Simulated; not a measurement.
# MgS (F-43m): V_S-H, q = 0, part 2 of 2

Wanted: the geometry of V_S-H at charge 0 in MgS (F-43m), and the states that it brings. We take a cell of 54 host atoms with 1 S taken out and 1 H put in.

Plane-wave PAW DFT, r2SCAN; relaxation and single points of a defect supercell.

So far: Starting point; Geometry, r2SCAN.

**2. Geometry, r2SCAN (continued)**

Level of this step: plane-wave PAW DFT, r2SCAN; relaxation of all atoms of a defect supercell; PAW set soft_1.

The steps of the relaxation:

```
step  energy less that of the first step (eV)  largest force component (eV/Å)
   1                                   0.0000                          0.6618
   2                                  -0.5629                          0.3078
   3                                  -0.7070                          0.2353
   4                                  -0.7839                          0.1497
   5                                  -0.8339                          0.0892
   6                                  -0.8712                          0.1731
   7                                  -0.9164                          0.1415
   8                                  -0.9366                          0.1129
   9                                  -0.9399                          0.1260
  10                                  -0.9509                          0.0327
  11                                  -0.9519                          0.0305
  12                                  -0.9521                          0.0068
```

The atoms that moved most (Å, from the sites as typed, ahead of the random displacement, the mean shift of all atoms taken out):

```csv
atom,dx,dy,dz,length
H54,0.657,-0.353,0.497,0.897
Mg44,-0.124,-0.123,-0.139,0.223
Mg32,0.111,0.141,-0.117,0.214
Mg28,0.113,-0.103,0.128,0.200
Mg27,-0.125,0.117,0.101,0.199
S45,-0.080,-0.090,-0.105,0.160
S31,0.063,0.099,-0.091,0.148
S10,-0.089,0.079,0.062,0.134
```

The largest force component ends at 0.0068 eV/Å, within the tolerance of 0.02 eV/Å. The energy fell by 0.95 eV, counted from the randomly displaced start.

The atoms nearest to the centre after the run:

| atom | distance (Å) |
| --- | --- |
| H54 | 1.097 |
| Mg32 | 2.380 |
| Mg44 | 2.382 |
| Mg28 | 2.390 |
| Mg27 | 2.403 |
| S45 | 3.871 |
| S31 | 3.875 |
| S24 | 3.886 |
| S10 | 3.903 |

Neighbours of the added atoms: H54: Mg28 1.88, Mg32 1.88, Mg44 3.14 Å.

**3. Levels and charges at this geometry**

The relaxed structure is kept and the sampling changed to a 2×2×2 shifted mesh. This run also reports how far each state near the gap is spread, and the spin density at the nuclei.

The sampling is now a 2×2×2 shifted mesh.

File q0_M1.point/input.yaml:

```yaml
crystal:
  checkpoint: "../q0_M1.relax.run"
  host: checkpoint
basis:
  ecutwfc: 500
  xc_grid: 2
hamiltonian:
  xc: r2scan
  pseudopotentials: { kind: paw, paw: { folder: soft_1 } }
kpoints:
  mp_grid: { grid: [2, 2, 2], shift: [0.5, 0.5, 0.5] }
magnetization:
  spin_polarized: true
  initial_magnetization: 1
  spin_locking: { lock_magnetization: hard }
scf:
  occupations: { method: fermi_dirac, width: 0.01 }
  max_iter: 100
output:
  forces: true
  eigenvalues: true
  charged_corrections:
    epsilon: 4.14
    static_epsilon: 6.73
    defect_position: [0.416667, 0.416667, 0.416667]
  eigenstates: { localisation: true }
  populations: true
  efg: {}
checkpoint:
  read: "../q0_M1.relax.run"
  write: "../q0_M1.point.run"
  compress: false
  write_wavefunctions: false
  write_every: 100000
```

Launch:

```console
$ dft run input.yaml --threads 4 --pin off --max-ram 15073MiB --backend cpu --events-out ev --progress --plain --runs-dir out
```

Numbers of over 12 decimals in the logs are rounded to 6 here.

Log:

```text
[...]
crystal.checkpoint: the structure is that of <dir>, a `relax` run, at its step 12: its result, under r2scan at a charge of 0 e; 54 atoms read, 0 with a starting moment; crystal.structure_sha256 for this input is
[...]
Crystal: 54 atoms, lattice volume = 1226.153 Å³
Basis set: ecut = 500 eV, 30923 PW (Γ), exchange–correlation on 180×180×180 points (8 copies of the dense FFT grid, shifted against one another)
Bands: 268, of which v1, the nominal top of the filled ones, is band 214 counted from 1 (213 counted from 0)
Symmetry: 1 space group operations
[...]
k-points: 4 of 8 (time reversal used)
[...]
Stability of the state it starts from, as read at its close in the collinear treatment: not read, because the mixer in use, unlike msr1, does not test its closes by its own steps (another_mixer); its run was given moments
Starting moments: Σ|m| = 1 μB on 54 of 54 sites; this step starts from the density that it was given
[...]
SCF iter  11: F=-75663.892481 eV  HF=-75663.892481 eV  |F-HF|=3.84e-9  |Δ(HF+E_count)|=   1.59e-8  Δρ=2.88e-7 (↑2.88e-7 ↓2.55e-7)  dr2=2.88e-9  dr2_τ=4.66e-11  dr2_m=1.55e-10  M=1.000 μB ∫|m|=1.081 μB  ethr=5.54e-12  ⟨swp⟩=4.5  Hψ=5644  notcnv=0
SCF 1 converged in 11 iterations: F = -75663.892481 eV  dr2 = 2.88e-9
[...]
this state was not tested for a lower state beside it, because the mixer in use, unlike msr1, does not test its closes by its own steps (another_mixer; see scf.mixing.algorithm and scf.lower_state_search)
SCF converged after 11 iterations
Magnetization: 1.0000 μB (214.0000 up, 213.0000 down)
Absolute magnetization: 1.0764 μB (∫|ρ↑−ρ↓|, with the PAW one-centre terms)
[...]
Per-site moments (μB) at R_I (Å): [(5.9000314745514636e-5, 1.010668), (0.00020776, 1.011413), (0.00212277, 1.010769), [... 51 left out ...]
Free energy (F): -75663.892481 eV
[...]
Internal energy: -75663.892481 eV  (E = F + TS)
E sigma→0 (E₀):  -75663.892481 eV
Fermi energy:    5.993439 (↑ 6.211561, ↓ 4.649127) eV
[...]
--- Forces (eV/Å), atoms counted from 1 ---
  atom   1  Mg     0.01027704     0.00601933     0.00564131
  atom   2  S     -0.00812245    -0.00419565    -0.00440591
  [... 7 atoms left out ...]
  atom  10  S     -0.01115329     0.00974307     0.00942831
  [... 5 atoms left out ...]
  atom  16  S      0.00341769     0.00730422     0.00204795
  [... 7 atoms left out ...]
  atom  24  S      0.00921971    -0.01432026    -0.01092529
  [... 2 atoms left out ...]
  atom  27  Mg    -0.01848400     0.02427027     0.02084747
  atom  28  Mg     0.00685066    -0.00492997     0.01069671
  [... 2 atoms left out ...]
  atom  31  S      0.00860422    -0.00809261    -0.01720478
  atom  32  Mg     0.00905442     0.01396699    -0.00514697
  [... 11 atoms left out ...]
  atom  44  Mg     0.00041528    -0.01879729    -0.01902158
  atom  45  S      0.00603172     0.01229252     0.01185205
  [... 8 atoms left out ...]
  atom  54  H     -0.01927898    -0.03586023    -0.03453073
  max |Σ_I F_I| component: 2.10e-2 eV/Å
--- PAW observables at the nuclei: V_zz in 10²¹ V/m², potentials from the cell's mean, atoms counted from 1 ---
  [... 18 lines on atoms farther from the defect left out ...]
  atom  10  S  V_zz =    +2.085953   η = 0.0705   by run symmetry: allowed
            electrostatic potential = -1630.098222 V   contact ρ = 19864.415407 e/Å³   contact ρ_s (e/Å³): all electrons +0.136084, valence +0.132600
  [... 10 lines on atoms farther from the defect left out ...]
  atom  16  S  V_zz =    +0.359222   η = 0.3085   by run symmetry: allowed
[...]
atom  24  S  V_zz =    +2.040520   η = 0.0756   by run symmetry: allowed
[...]
atom  27  Mg V_zz =    +1.279590   η = 0.6575   by run symmetry: allowed
[...]
atom  28  Mg V_zz =    +1.254938   η = 0.2351   by run symmetry: allowed
[...]
atom  31  S  V_zz =    +2.037791   η = 0.0759   by run symmetry: allowed
[...]
atom  32  Mg V_zz =    +1.254556   η = 0.2390   by run symmetry: allowed
[...]
atom  44  Mg V_zz =    +1.332633   η = 0.6152   by run symmetry: allowed
[...]
atom  45  S  V_zz =    +2.034359   η = 0.0706   by run symmetry: allowed
[...]
atom  54  H  V_zz =    +0.845203   η = 0.0487   by run symmetry: allowed
[...]
--- Band table (eV; the first three rows and the last of 8) ---
[...]
[... further k-points left out ...]
--- Löwdin populations: 54 sites ---
  site symbol       q [e]    m [muB]
     0     Mg      8.5656     0.0000
     1      S      7.3192     0.0007
  [... 7 atoms left out ...]
     9      S      7.3205     0.0146
  [... 5 atoms left out ...]
    15      S      7.3223     0.0012
  [... 7 atoms left out ...]
    23      S      7.3059     0.0019
  [... 2 atoms left out ...]
    26     Mg      8.7578     0.2457
    27     Mg      8.5655    -0.0011
  [... 2 atoms left out ...]
    30      S      7.3059     0.0019
    31     Mg      8.5654    -0.0011
  [... 11 atoms left out ...]
    43     Mg      8.7432     0.2294
    44      S      7.3193     0.0129
  [... 8 atoms left out ...]
    53      H      1.6698     0.0366
  spilling = 0.007870 (of n_electrons = 427.000000)
```

The job ended after 5.4 min (4 threads of Intel Xeon Platinum 8259CL at 2.50GHz (Skylake/Cascade Lake), shared host; peak memory 8.3 GiB; 20 min of CPU time).

Reading the cycles: dr2 is the Hartree energy of the density residual (eV), the measure of convergence; HF is the Harris–Foulkes estimate of the energy, which meets the free energy F at convergence.

Under r2SCAN at a 2×2×2 shifted mesh the largest force component on this structure is 0.04 eV/Å.

States next to the filling edge at the first k-point, on the run's own zero (eigenstates.tsv). The participation number counts the atoms that a state is spread over, of 54; bands count from 0.

| spin | band | energy (eV) | occupation | participation | largest share on | share |
| --- | --- | --- | --- | --- | --- | --- |
| down | 207 | 2.430 | 1.00 | 31.3 | S53 | 0.06 |
| down | 208 | 2.447 | 1.00 | 30.1 | S24 | 0.06 |
| down | 209 | 2.498 | 1.00 | 28.8 | S53 | 0.06 |
| down | 210 | 2.511 | 1.00 | 31.3 | S45 | 0.06 |
| down | 211 | 2.638 | 1.00 | 29.4 | S45 | 0.05 |
| down | 212 | 2.645 | 1.00 | 32.0 | S37 | 0.05 |
| down | 213 | 6.650 | 0.00 | 11.9 | Mg27 | 0.19 |
| down | 214 | 7.345 | 0.00 | 47.2 | Mg27 | 0.05 |
| down | 215 | 7.541 | 0.00 | 38.2 | Mg44 | 0.08 |
| down | 216 | 7.646 | 0.00 | 48.3 | Mg28 | 0.04 |
| down | 217 | 7.660 | 0.00 | 42.2 | Mg44 | 0.07 |
| up | 208 | 2.441 | 1.00 | 30.0 | S24 | 0.06 |
| up | 209 | 2.490 | 1.00 | 29.3 | S53 | 0.05 |
| up | 210 | 2.504 | 1.00 | 30.8 | S45 | 0.06 |
| up | 211 | 2.633 | 1.00 | 29.1 | S45 | 0.05 |
| up | 212 | 2.638 | 1.00 | 31.3 | S6 | 0.05 |
| up | 213 | 5.317 | 1.00 | 6.2 | Mg27 | 0.27 |
| up | 214 | 7.187 | 0.00 | 36.7 | Mg44 | 0.08 |
| up | 215 | 7.417 | 0.00 | 34.9 | Mg44 | 0.08 |
| up | 216 | 7.552 | 0.00 | 46.1 | Mg27 | 0.05 |
| up | 217 | 7.579 | 0.00 | 27.1 | Mg28 | 0.08 |
| up | 218 | 7.728 | 0.00 | 43.6 | Mg32 | 0.05 |

Under r2SCAN at the first k-point of a 2×2×2 shifted mesh, the highest filled state is spin up, spread over 6 of 54 atoms, and the lowest empty one, 1.33 eV above it, is spin down, spread over 12 of 54 atoms.

Löwdin populations of the atoms near the centre, and their excess over far atoms of the same element, which can also hold differences between inequivalent host sites (the log counts sites from 0):

```csv
atom,distance from the centre (Å),electrons,excess
H54,1.10,1.670,-
Mg32,2.38,8.565,0.000
Mg44,2.38,8.743,0.178
Mg28,2.39,8.565,0.000
Mg27,2.40,8.758,0.192
S45,3.87,7.319,0.000
S31,3.88,7.306,-0.014
S24,3.89,7.306,-0.014
```

The largest moments in the atoms' spheres: Mg27 0.06, Mg44 0.05, H54 0.05, S26 0.02, S22 0.02, S43 0.02 μB.

Isotropic hyperfine couplings from the contact spin densities (Fermi contact term with core polarisation, no dipolar part), the largest:

| atom | isotope | distance from the centre (Å) | contact spin density (e/Å³) | A (MHz) |
| --- | --- | --- | --- | --- |
| H54 | 1H | 1.10 | 0.177 | 117.2 |
| Mg27 | 25Mg | 2.40 | 1.72 | -69.6 |
| Mg44 | 25Mg | 2.38 | 1.62 | -65.7 |
| S26 | 33S | 4.05 | 0.447 | 22.8 |
| S22 | 33S | 4.05 | 0.446 | 22.7 |
| S43 | 33S | 4.05 | 0.422 | 21.5 |
| S39 | 33S | 4.05 | 0.421 | 21.4 |
| S10 | 33S | 3.90 | 0.136 | 6.9 |
| S45 | 33S | 3.87 | 0.101 | 5.1 |
| S24 | 33S | 3.89 | 0.0861 | 4.4 |

From the caveats of place-levels on the r2SCAN run of this state at a 2×2×2 shifted mesh, each cut to its opening words:

- charge 0 (1 μB): flagged: stability check not made

**4. What came out**

| Property | Result |
| --- | --- |
| charge | 0 |
| total moment | 1.00 μB, locked in the input |
| energy gained in the first finished relaxation of this state as set up | 0.95 eV, from the start as set up |
| largest displacement from the places given at the start | 0.90 Å |
| atoms nearest to the centre | H 1.10, Mg 2.38, Mg 2.38, Mg 2.39, Mg 2.40, S 3.87, S 3.88, S 3.89, S 3.90 Å |
| highest filled state at the first k-point | spin up, spread over 6 of 54 atoms |
| lowest empty state at the first k-point | 1.33 eV above it, spin down, spread over 12 of 54 atoms |
| largest contact hyperfine coupling | 117 MHz (1H, H54) |

At charge 0 the cell relaxes by 0.95 eV from its start (a figure that depends in part on that start) in its first finished relaxation; after the last one (r2SCAN) atoms stand up to 0.90 Å from the places given at the start; at the first k-point the highest filled state is spread over 6 of 54 atoms and the lowest empty one lies 1.33 eV above it. place-levels (r2SCAN) holds charge 0 at 1 μB, and puts (+1/0) at 3.21 eV above the valence top, with a gap of 4.14 eV. The energy fell by 0.952 eV from the randomly displaced start; against the sites as typed, H54 ends farthest off, by 0.90 Å, once the mean shift is taken out. What this leaves open: r2SCAN makes the gap too small and tends to spread out bound carriers.

[Logs are printed without paths, hosts, clocks, repeated set-up lines and the standing remarks that a program may print on its own settings, such as how far it seeks lower states.]

[Hosts, paths, dates, database ids (printed as entryN), source tags and the programs' standing remarks are cut or masked in the printed files.]

[A defect's name tells the site on which it was built; relaxed atoms can leave that site.]

[For some hosts the program warned that the k-mesh of the response run may be too coarse for force constants and the static dielectric constant; such warnings are not shown here.]
